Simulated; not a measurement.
## BP (F-43m): Sb_P, q = 0

Aim: the structure, spin and electronic states of Sb_P in BP (F-43m) with charge 0. The model is a cell of 54 host atoms with 1 P taken out and 1 Sb put in.

Method: plane-wave PAW DFT, r2SCAN; relaxation and single points of a defect supercell.

## Step 1: Set-up

The cell holds 54 atoms: 27 B, 26 P and 1 Sb. Cell: a = 9.623 Å, b = 9.623 Å, c = 9.623 Å, α = 60.0°, β = 60.0°, γ = 60.0°. It derives from BP (space group F-43m). Nearest the centre at fractional (0.250, 0.583, 0.583): Sb10 at 0.00 Å, B35 at 1.96 Å, B29 at 1.96 Å, B17 at 1.96 Å, B33 at 1.96 Å, P28 at 3.21 Å, P14 at 3.21 Å, P6 at 3.21 Å.

Structure file:

```xyz
54
Lattice="0.0000 6.8046 6.8046 6.8046 0.0000 6.8046 6.8046 6.8046 0.0000" Properties=species:S:1:pos:R:3 pbc="T T T"
B     0.0000    0.0000    0.0000
P     3.4023    3.4023    3.4023
B     2.2682    2.2682    0.0000
P     5.6705    5.6705    3.4023
B     4.5364    4.5364    0.0000
P     7.9386    7.9386    3.4023
B     2.2682    0.0000    2.2682
P     5.6705    3.4023    5.6705
B     4.5364    2.2682    2.2682
Sb    7.9386    5.6705    5.6705
B     6.8046    4.5364    2.2682
P    10.2068    7.9386    5.6705
B     4.5364    0.0000    4.5364
P     7.9386    3.4023    7.9386
B     6.8046    2.2682    4.5364
P    10.2068    5.6705    7.9386
B     9.0727    4.5364    4.5364
P    12.4750    7.9386    7.9386
B     0.0000    2.2682    2.2682
P     3.4023    5.6705    5.6705
B     2.2682    4.5364    2.2682
P     5.6705    7.9386    5.6705
B     4.5364    6.8046    2.2682
P     7.9386   10.2068    5.6705
B     2.2682    2.2682    4.5364
P     5.6705    5.6705    7.9386
B     4.5364    4.5364    4.5364
P     7.9386    7.9386    7.9386
B     6.8046    6.8046    4.5364
P    10.2068   10.2068    7.9386
B     4.5364    2.2682    6.8046
P     7.9386    5.6705   10.2068
B     6.8046    4.5364    6.8046
P    10.2068    7.9386   10.2068
B     9.0727    6.8046    6.8046
P    12.4750   10.2068   10.2068
B     0.0000    4.5364    4.5364
P     3.4023    7.9386    7.9386
B     2.2682    6.8046    4.5364
P     5.6705   10.2068    7.9386
B     4.5364    9.0727    4.5364
P     7.9386   12.4750    7.9386
B     2.2682    4.5364    6.8046
P     5.6705    7.9386   10.2068
B     4.5364    6.8046    6.8046
P     7.9386   10.2068   10.2068
B     6.8046    9.0727    6.8046
P    10.2068   12.4750   10.2068
B     4.5364    4.5364    9.0727
P     7.9386    7.9386   12.4750
B     6.8046    6.8046    9.0727
P    10.2068   10.2068   12.4750
B     9.0727    9.0727    9.0727
P    12.4750   12.4750   12.4750
```

The host's dielectric constants go in as inputs: 9.31 for the electrons alone, 9.42 with the ions, computed on the host (DFPT, PBEsol, on the r2SCAN cell), and a cell off the functional's own equilibrium shifts the ionic part.

The cell's shortest repeat is 9.6 Å.

## Step 2: Geometry, r2SCAN

Each atom starts 0.05 Å or so off its site in a random direction: a symmetric start keeps its symmetry, and would miss off-centre moves and Jahn–Teller distortions. Forces are taken on a 2×2×2 shifted mesh.

Contents of q0.relax/input.yaml:

```yaml
crystal:
  lattice:
    - [0.0, 2.26818541, 2.26818541]
    - [2.26818541, 0.0, 2.26818541]
    - [2.26818541, 2.26818541, 0.0]
  atoms:
    - { symbol: B, position: [0.0, 0.0, 0.0] }
    - { symbol: P, position: [0.75, 0.75, 0.75] }
  supercell: [3, 3, 3]
  defects: [{ substitution: { at: 9, symbol: Sb } }]
basis:
  ecutwfc: 500
  xc_grid: 2
hamiltonian:
  xc: r2scan
  pseudopotentials: { kind: paw, paw: { folder: soft_1 } }
kpoints:
  mp_grid: { grid: [2, 2, 2], shift: [0.5, 0.5, 0.5] }
scf:
  occupations: { method: fixed }
  max_iter: 80
output:
  forces: true
  charged_corrections: { epsilon: 9.31, static_epsilon: 9.42 }
relax:
  f_tol: 0.02
  max_steps: 80
  random_displacement: { amplitude: 0.05, seed: 7623 }
checkpoint:
  write: "../q0.relax.run"
  compress: false
  write_wavefunctions: true
  write_every: 100000
```

Run with:

```bash
$ dft run input.yaml --threads 4 --pin off --max-ram 7536MiB --backend cpu --events-out ev --progress --plain --runs-dir out
```

Numbers of over 12 decimals in the logs are rounded to 6 here.

Output:

```text
[... repeated set-up lines and file paths are left out, and long positions are rounded to six places ...]
Engine: dft, aarch64-unknown-linux-gnu
Pseudopotentials: kind: paw
Pseudopotential: B, paw, valence charge 3, recommended cutoff 500 eV (meta_gga), soft_1/B.paw
Pseudopotential: P, paw, valence charge 5, recommended cutoff 500 eV (meta_gga), soft_1/P.paw
Pseudopotential: Sb, paw, valence charge 15, recommended cutoff 500 eV (meta_gga), soft_1/Sb.paw
Functional definition: r2SCAN
  parameter k0 = 0.174
  parameter k1 = 0.065
  parameter a1 = 4.9479
  exchange = r2scan_x(k0 = k0, k1 = k1, a1 = a1)
  correlation = r2scan_c
Crystal: 54 atoms, lattice volume = 630.129 Å³
Basis set: ecut = 500 eV, 16049 PW (Γ), exchange–correlation on 144×144×144 points (8 copies of the dense FFT grid, shifted against one another)
Bands: 167, of which v1, the nominal top of the filled ones, is band 113 counted from 1 (112 counted from 0)
Symmetry: 1 space group operations
k-points: 4 of 8 (time reversal used)
Non-local potential: B, projectors of the file, l = 0: 2, l = 1: 2, l = 2: 1
Non-local potential: P, projectors of the file, l = 0: 2, l = 1: 2, l = 2: 1
Non-local potential: Sb, projectors of the file, l = 0: 2, l = 1: 2, l = 2: 2, l = 3: 1
PAW form: soft (Blöchl's): semilocal exchange-correlation on the pseudo side does not see the compensation charge
PAW frozen core: B, regenerated for the run's functional (the file was generated under x = pbe(κ = 0.804, μ = 0.219515), c = pbe(β = 0.066725))
PAW frozen core: P, regenerated for the run's functional (the file was generated under x = pbe(κ = 0.804, μ = 0.219515), c = pbe(β = 0.066725))
PAW frozen core: Sb, regenerated for the run's functional (the file was generated under x = pbe(κ = 0.804, μ = 0.219515), c = pbe(β = 0.066725))
PAW one-centre angular grid: B, 302 points (default); XC on 223 of its mesh's 2233 points in the sphere
PAW one-centre angular grid: P, 302 points (default); XC on 160 Gauss nodes
PAW one-centre angular grid: Sb, 590 points (default); XC on 160 Gauss nodes
Initial density: superposition of atomic densities (chi_scale 0.1, normalization cell, long waves kept (reshape's long-wave potential 0.04 eV rms))
Initial wavefunctions: pseudopotential atomic-orbital guess
Functional: x = r2scan, c = r2scan; τ floored in thin density (d = 2e-4 eV/Å³)
SCF iter   1: F=—  HF=-30496.400227 eV  |F-HF|=—  |Δ(HF+E_count)|=         —  Δρ=8.86e-2  dr2=5.49e1  dr2_τ=6.14e0  ethr=3.10e-3  ⟨swp⟩=5.8  Hψ=2376  notcnv=0  defer=196
preconditioner: auto → Resta (q_TF=auto, 2.300 Å⁻¹)  ε∞=4.4  [insulator: Δε(μ)=2.159 eV  Ē_g=11.738 eV  n_scr=136 (ndim 8)  ℏωp=21.7 eV  f_vac=0.000  ε∞_Penn≈4.4]
SCF iter   2: F=—  HF=-30485.918759 eV  |F-HF|=—  |Δ(HF+E_count)|=    1.05e1  Δρ=4.36e-2  dr2=1.17e1  dr2_τ=2.60e-1  ethr=3.10e-3  ⟨swp⟩=3.0  Hψ=1180  notcnv=0  defer=200
SCF iter   3: F=—  HF=-30484.766098 eV  |F-HF|=—  |Δ(HF+E_count)|=    1.15e0  Δρ=8.89e-3  dr2=5.38e-1  dr2_τ=1.70e-2  ethr=3.10e-3  ⟨swp⟩=2.0  Hψ=833  notcnv=0  defer=186
SCF iter   4: F=—  HF=-30484.798788 eV  |F-HF|=—  |Δ(HF+E_count)|=   3.27e-2  Δρ=1.59e-3  dr2=1.09e-2  dr2_τ=6.38e-4  ethr=2.38e-4  ⟨swp⟩=2.2  Hψ=905  notcnv=0  defer=206
SCF iter   5: F=—  HF=-30484.803111 eV  |F-HF|=—  |Δ(HF+E_count)|=   4.32e-3  Δρ=2.19e-4  dr2=4.32e-4  dr2_τ=2.91e-5  ethr=4.81e-6  ⟨swp⟩=3.0  Hψ=930  notcnv=0  defer=208
SCF iter   6: F=—  HF=-30484.802874 eV  |F-HF|=—  |Δ(HF+E_count)|=   2.37e-4  Δρ=4.81e-5  dr2=1.60e-5  dr2_τ=7.41e-7  ethr=1.91e-7  ⟨swp⟩=2.2  Hψ=1164  notcnv=0  defer=208
SCF iter   7: F=-30484.802874 eV  HF=-30484.802874 eV  |F-HF|=1.29e-7  |Δ(HF+E_count)|=   8.22e-8  Δρ=8.59e-6  dr2=4.23e-7  dr2_τ=2.47e-8  ethr=4.42e-9  ⟨swp⟩=5.0  Hψ=2209  notcnv=0
SCF 1 converged in 7 iterations: F = -30484.802874 eV  dr2 = 4.23e-7
  greatest PAW one-centre occupation: 0.995 electrons in one spin orbital (limit 2), on the Sb atom at site 9 (counted from 0), in its partial waves of l = 2
relax step   1: F+E_penalty+E_count = -30484.80287405 eV  Δ(F+E_penalty+E_count) = +0.000e0 eV  max|allowed force component| = 4.352e0 eV/Å  Δτ_max = 0.0000 Å  (7 SCF iters, dr2 threshold 1.00e-5 eV, accepted)
[... the SCF cycles and remarks between the steps are left out from here to the last step ...]
relax step   2: F+E_penalty+E_count = -30487.38219568 eV  Δ(F+E_penalty+E_count) = -2.579e0 eV  max|allowed force component| = 1.292e0 eV/Å  Δτ_max = 0.1871 Å  (5 SCF iters, dr2 threshold 1.00e-4 eV, accepted)
relax step   3: F+E_penalty+E_count = -30487.80365816 eV  Δ(F+E_penalty+E_count) = -4.215e-1 eV  max|allowed force component| = 7.374e-2 eV/Å  Δτ_max = 0.0605 Å  (4 SCF iters, dr2 threshold 1.00e-4 eV, accepted)
SCF iter   1: F=—  HF=-30487.805389 eV  |F-HF|=—  |Δ(HF+E_count)|=         —  Δρ=2.92e-4  dr2=5.57e-4  dr2_τ=2.10e-4  ethr=4.14e-6  ⟨swp⟩=5.0  Hψ=1322  notcnv=0  defer=207
SCF iter   2: F=—  HF=-30487.805474 eV  |F-HF|=—  |Δ(HF+E_count)|=   8.56e-5  Δρ=1.63e-4  dr2=1.34e-4  dr2_τ=1.08e-6  ethr=2.47e-7  ⟨swp⟩=3.0  Hψ=1028  notcnv=0  defer=207
SCF iter   3: F=—  HF=-30487.805478 eV  |F-HF|=—  |Δ(HF+E_count)|=   3.70e-6  Δρ=2.31e-5  dr2=2.61e-6  dr2_τ=1.25e-7  ethr=5.93e-8  ⟨swp⟩=2.2  Hψ=876  notcnv=0  defer=207
SCF iter   4: F=—  HF=-30487.805261 eV  |F-HF|=—  |Δ(HF+E_count)|=   2.17e-4  Δρ=5.16e-6  dr2=1.53e-7  dr2_τ=1.16e-8  ethr=1.15e-9  ⟨swp⟩=2.0  Hψ=876  notcnv=0  defer=207
SCF iter   5: F=-30487.805261 eV  HF=-30487.805261 eV  |F-HF|=5.49e-10  |Δ(HF+E_count)|=   5.46e-8  Δρ=1.14e-6  dr2=9.48e-9  dr2_τ=6.12e-10  ethr=4.42e-11  ⟨swp⟩=5.0  Hψ=2031  notcnv=0
SCF 4 converged in 5 iterations: F = -30487.805261 eV  dr2 = 9.48e-9
relax step   4: F+E_penalty+E_count = -30487.80526097 eV  Δ(F+E_penalty+E_count) = -1.603e-3 eV  max|allowed force component| = 5.199e-3 eV/Å  Δτ_max = 0.0032 Å  (5 SCF iters, accepted)
NSCF: frozen V_eff on 4 k-points
the band table was solved once a step of the walk had ended and its energy, with any forces and stress, was formed, with the checks that follow a solve (3970 applications of the Hamiltonian). They found nothing against the state; [...]
iter 1 solved again at ethr=4.22e-12 eV; its pass at ethr=3.10e-3 eV (dr2=9.53e-9 eV) is discarded
SCF iter   1: F=—  HF=-30487.805261 eV  |F-HF|=—  |Δ(HF+E_count)|=         —  Δρ=1.14e-6  dr2=9.51e-9  dr2_τ=6.13e-10  ethr=4.22e-12  ⟨swp⟩=1.0  Hψ=1868  notcnv=0
SCF iter   2: F=-30487.805261 eV  HF=-30487.805261 eV  |F-HF|=1.21e-9  |Δ(HF+E_count)|=   1.63e-9  Δρ=6.88e-7  dr2=2.94e-9  dr2_τ=6.36e-11  ethr=4.21e-12  ⟨swp⟩=3.0  Hψ=1331  notcnv=0
SCF 5 converged in 2 iterations: F = -30487.805261 eV  dr2 = 2.94e-9
NSCF: frozen V_eff on 4 k-points
the band table was solved once a step of the walk had ended and its energy, with any forces and stress, was formed, with the checks that follow a solve (2477 applications of the Hamiltonian). They found nothing against the state; [...]
SCF converged after 2 iterations
Free energy (F): -30487.805261 eV
Harris-Foulkes:  -30487.805261 eV  (|F-HF|=1.21e-9)
Internal energy: -30487.805261 eV  (E = F + TS)
E sigma→0 (E₀):  -30487.805261 eV
Fermi energy:    9.416255 eV
--- Per-component energies (eV) ---
  E_band       = 382.074808
  E_kinetic    = 3373.121303
  E_local      = -3542.239888  (includes V_loc(G=0)·N_el)
  E_nonlocal   = 1412.307969
  E_hartree    = 1314.543289
  E_xc         = -2768.977994
  E_vxc        = -2980.502408  (∫ρ·V_xc dr)
  E_paw        = -21437.812134  (= ΣΔE_a)
  E_vpaw       = -645.920170  (= ΣTr[D̂ρ^β])
  E_aug_tail   = 0.000049  (compensation charges beyond the density's cutoff)
  E_vtau       = 136.221319  (kinetic-family band-sum trace: ∫τ·v_τ [+ j·A + Jᵃ·Aᵃ] dr)
  E_ewald      = -8836.394074
  E_core_change = -2.353781  (= ΣΔE_core)
  E_smearing   = -0.000000  (= −TS)
  E_closure    = -0.000000  (closes the sum)
  Σ components = -30487.805261   (vs F -30487.805261, Δ=0.00e0)
--- Forces (eV/Å), atoms counted from 1 ---
  atom   1  B      0.00104564    -0.00054125    -0.00180044
  atom   2  P     -0.00064402     0.00138146    -0.00028543
  [... 5 atoms left out ...]
  atom   8  P      0.00126484     0.00260160     0.00342520
  [... 1 atom left out ...]
  atom  10  Sb    -0.00440884     0.00222142    -0.00200581
  [... 3 atoms left out ...]
  atom  14  P     -0.00371423     0.00006095     0.00155488
  [... 1 atom left out ...]
  atom  16  P     -0.00223474     0.00340512    -0.00230899
  atom  17  B      0.00139303    -0.00015419    -0.00477387
  [... 4 atoms left out ...]
  atom  22  P     -0.00060785    -0.00303750    -0.00043717
  [... 3 atoms left out ...]
  atom  26  P      0.00142078    -0.00076989     0.00119321
  [... 2 atoms left out ...]
  atom  29  B      0.00225269    -0.00423428     0.00484097
  [... 3 atoms left out ...]
  atom  33  B      0.00270941     0.00143057    -0.00522628
  [... 1 atom left out ...]
  atom  35  B      0.00037878     0.00212865     0.00035268
  [... 19 atoms left out ...]
  max |Σ_I F_I| component: 3.67e-3 eV/Å
--- Band table (eV) ---
  k-point 0: bands = ["-19.7991", "-19.7973", "-19.7972", "-19.7295", [... 159 left out ...] "15.6875", "15.9867", "16.0434", "16.0437"]
  k-point 1: bands = ["-19.7991", "-19.7973", "-19.7972", "-19.7295", [... 159 left out ...] "15.8414", "16.0507", "16.0724", "16.1203"]
  [... further k-points left out ...]
--- Relaxed structure (4 steps of the walk, 4 accepted, 0 SCFs on fresh bases) ---
  F+E_penalty+E_count = -30487.80526097 eV   max|allowed force component| = 5.199e-3 eV/Å
  atoms:
    - { symbol: B, position: [-0.000295, 0.000702, 0.000173] }
    - { symbol: P, position: [0.249836, 0.250621, 0.250084] }
    [... 5 atoms left out ...]
    - { symbol: P, position: [0.250487, 0.584744, 0.246584] }
    [... 1 atom left out ...]
    - { symbol: Sb, position: [0.249800, 0.584066, 0.583467] }
    [... 3 atoms left out ...]
    - { symbol: P, position: [0.250513, 0.919364, 0.246505] }
    [... 1 atom left out ...]
    - { symbol: P, position: [0.250498, 0.919420, 0.584246] }
    - { symbol: B, position: [-0.022914, 0.674925, 0.674327] }
    [... 4 atoms left out ...]
    - { symbol: P, position: [0.585100, 0.247022, 0.584264] }
    [... 3 atoms left out ...]
    - { symbol: P, position: [0.585119, 0.584768, 0.246480] }
    [... 2 atoms left out ...]
    - { symbol: B, position: [0.340641, 0.311291, 0.674374] }
    [... 3 atoms left out ...]
    - { symbol: B, position: [0.340675, 0.674912, 0.310717] }
    [... 1 atom left out ...]
    - { symbol: B, position: [0.340737, 0.675031, 0.674471] }
    [... 19 atoms left out ...]
```

The job ended after 2.3 min (4 threads of Arm Neoverse V1, shared host; peak memory 3.1 GiB; 8.7 min of CPU time).

Step by step:

| step | energy less that of the first step (eV) | largest force component (eV/Å) |
| --- | --- | --- |
| 1 | 0.0000 | 4.3516 |
| 2 | -2.5793 | 1.2921 |
| 3 | -3.0008 | 0.0737 |
| 4 | -3.0024 | 0.0052 |

The atoms that moved most (Å, from the sites as typed, ahead of the random displacement, the mean shift of all atoms taken out):

| atom | dx | dy | dz | length |
| --- | --- | --- | --- | --- |
| B35 | 0.104 | 0.104 | 0.104 | 0.181 |
| B33 | -0.103 | -0.103 | 0.103 | 0.179 |
| B29 | -0.103 | 0.103 | -0.103 | 0.178 |
| B17 | 0.103 | -0.103 | -0.103 | 0.178 |
| P52 | 0.019 | -0.020 | -0.011 | 0.030 |
| P26 | -0.020 | -0.011 | 0.019 | 0.030 |
| P22 | -0.020 | 0.019 | -0.011 | 0.029 |
| P14 | -0.011 | -0.020 | 0.019 | 0.029 |

The largest force component ends at 0.0052 eV/Å, within the tolerance of 0.02 eV/Å. The energy fell by 3.00 eV, counted from the randomly displaced start.

Neighbours of Sb10 at the end:

| atom | distance (Å) |
| --- | --- |
| B17 | 2.143 |
| B33 | 2.143 |
| B29 | 2.143 |
| B35 | 2.144 |
| P28 | 3.234 |
| P16 | 3.234 |
| P12 | 3.234 |
| P14 | 3.235 |
| P26 | 3.235 |
| P48 | 3.235 |
| P22 | 3.235 |
| P6 | 3.235 |
| P52 | 3.235 |
| P8 | 3.235 |
| P46 | 3.235 |
| P4 | 3.236 |

(Part 1 of 2 ends here.)

[Logs are printed without paths, hosts, clocks, repeated set-up lines and the standing remarks that a program may print on its own settings, such as how far it seeks lower states.]

[Hosts, paths, dates, database ids (printed as entryN), source tags and the programs' standing remarks are cut or masked in the printed files.]

[A defect's name tells the site on which it was built; relaxed atoms can leave that site.]

[For some hosts the program warned that the k-mesh of the response run may be too coarse for force constants and the static dielectric constant; such warnings are not shown here.]
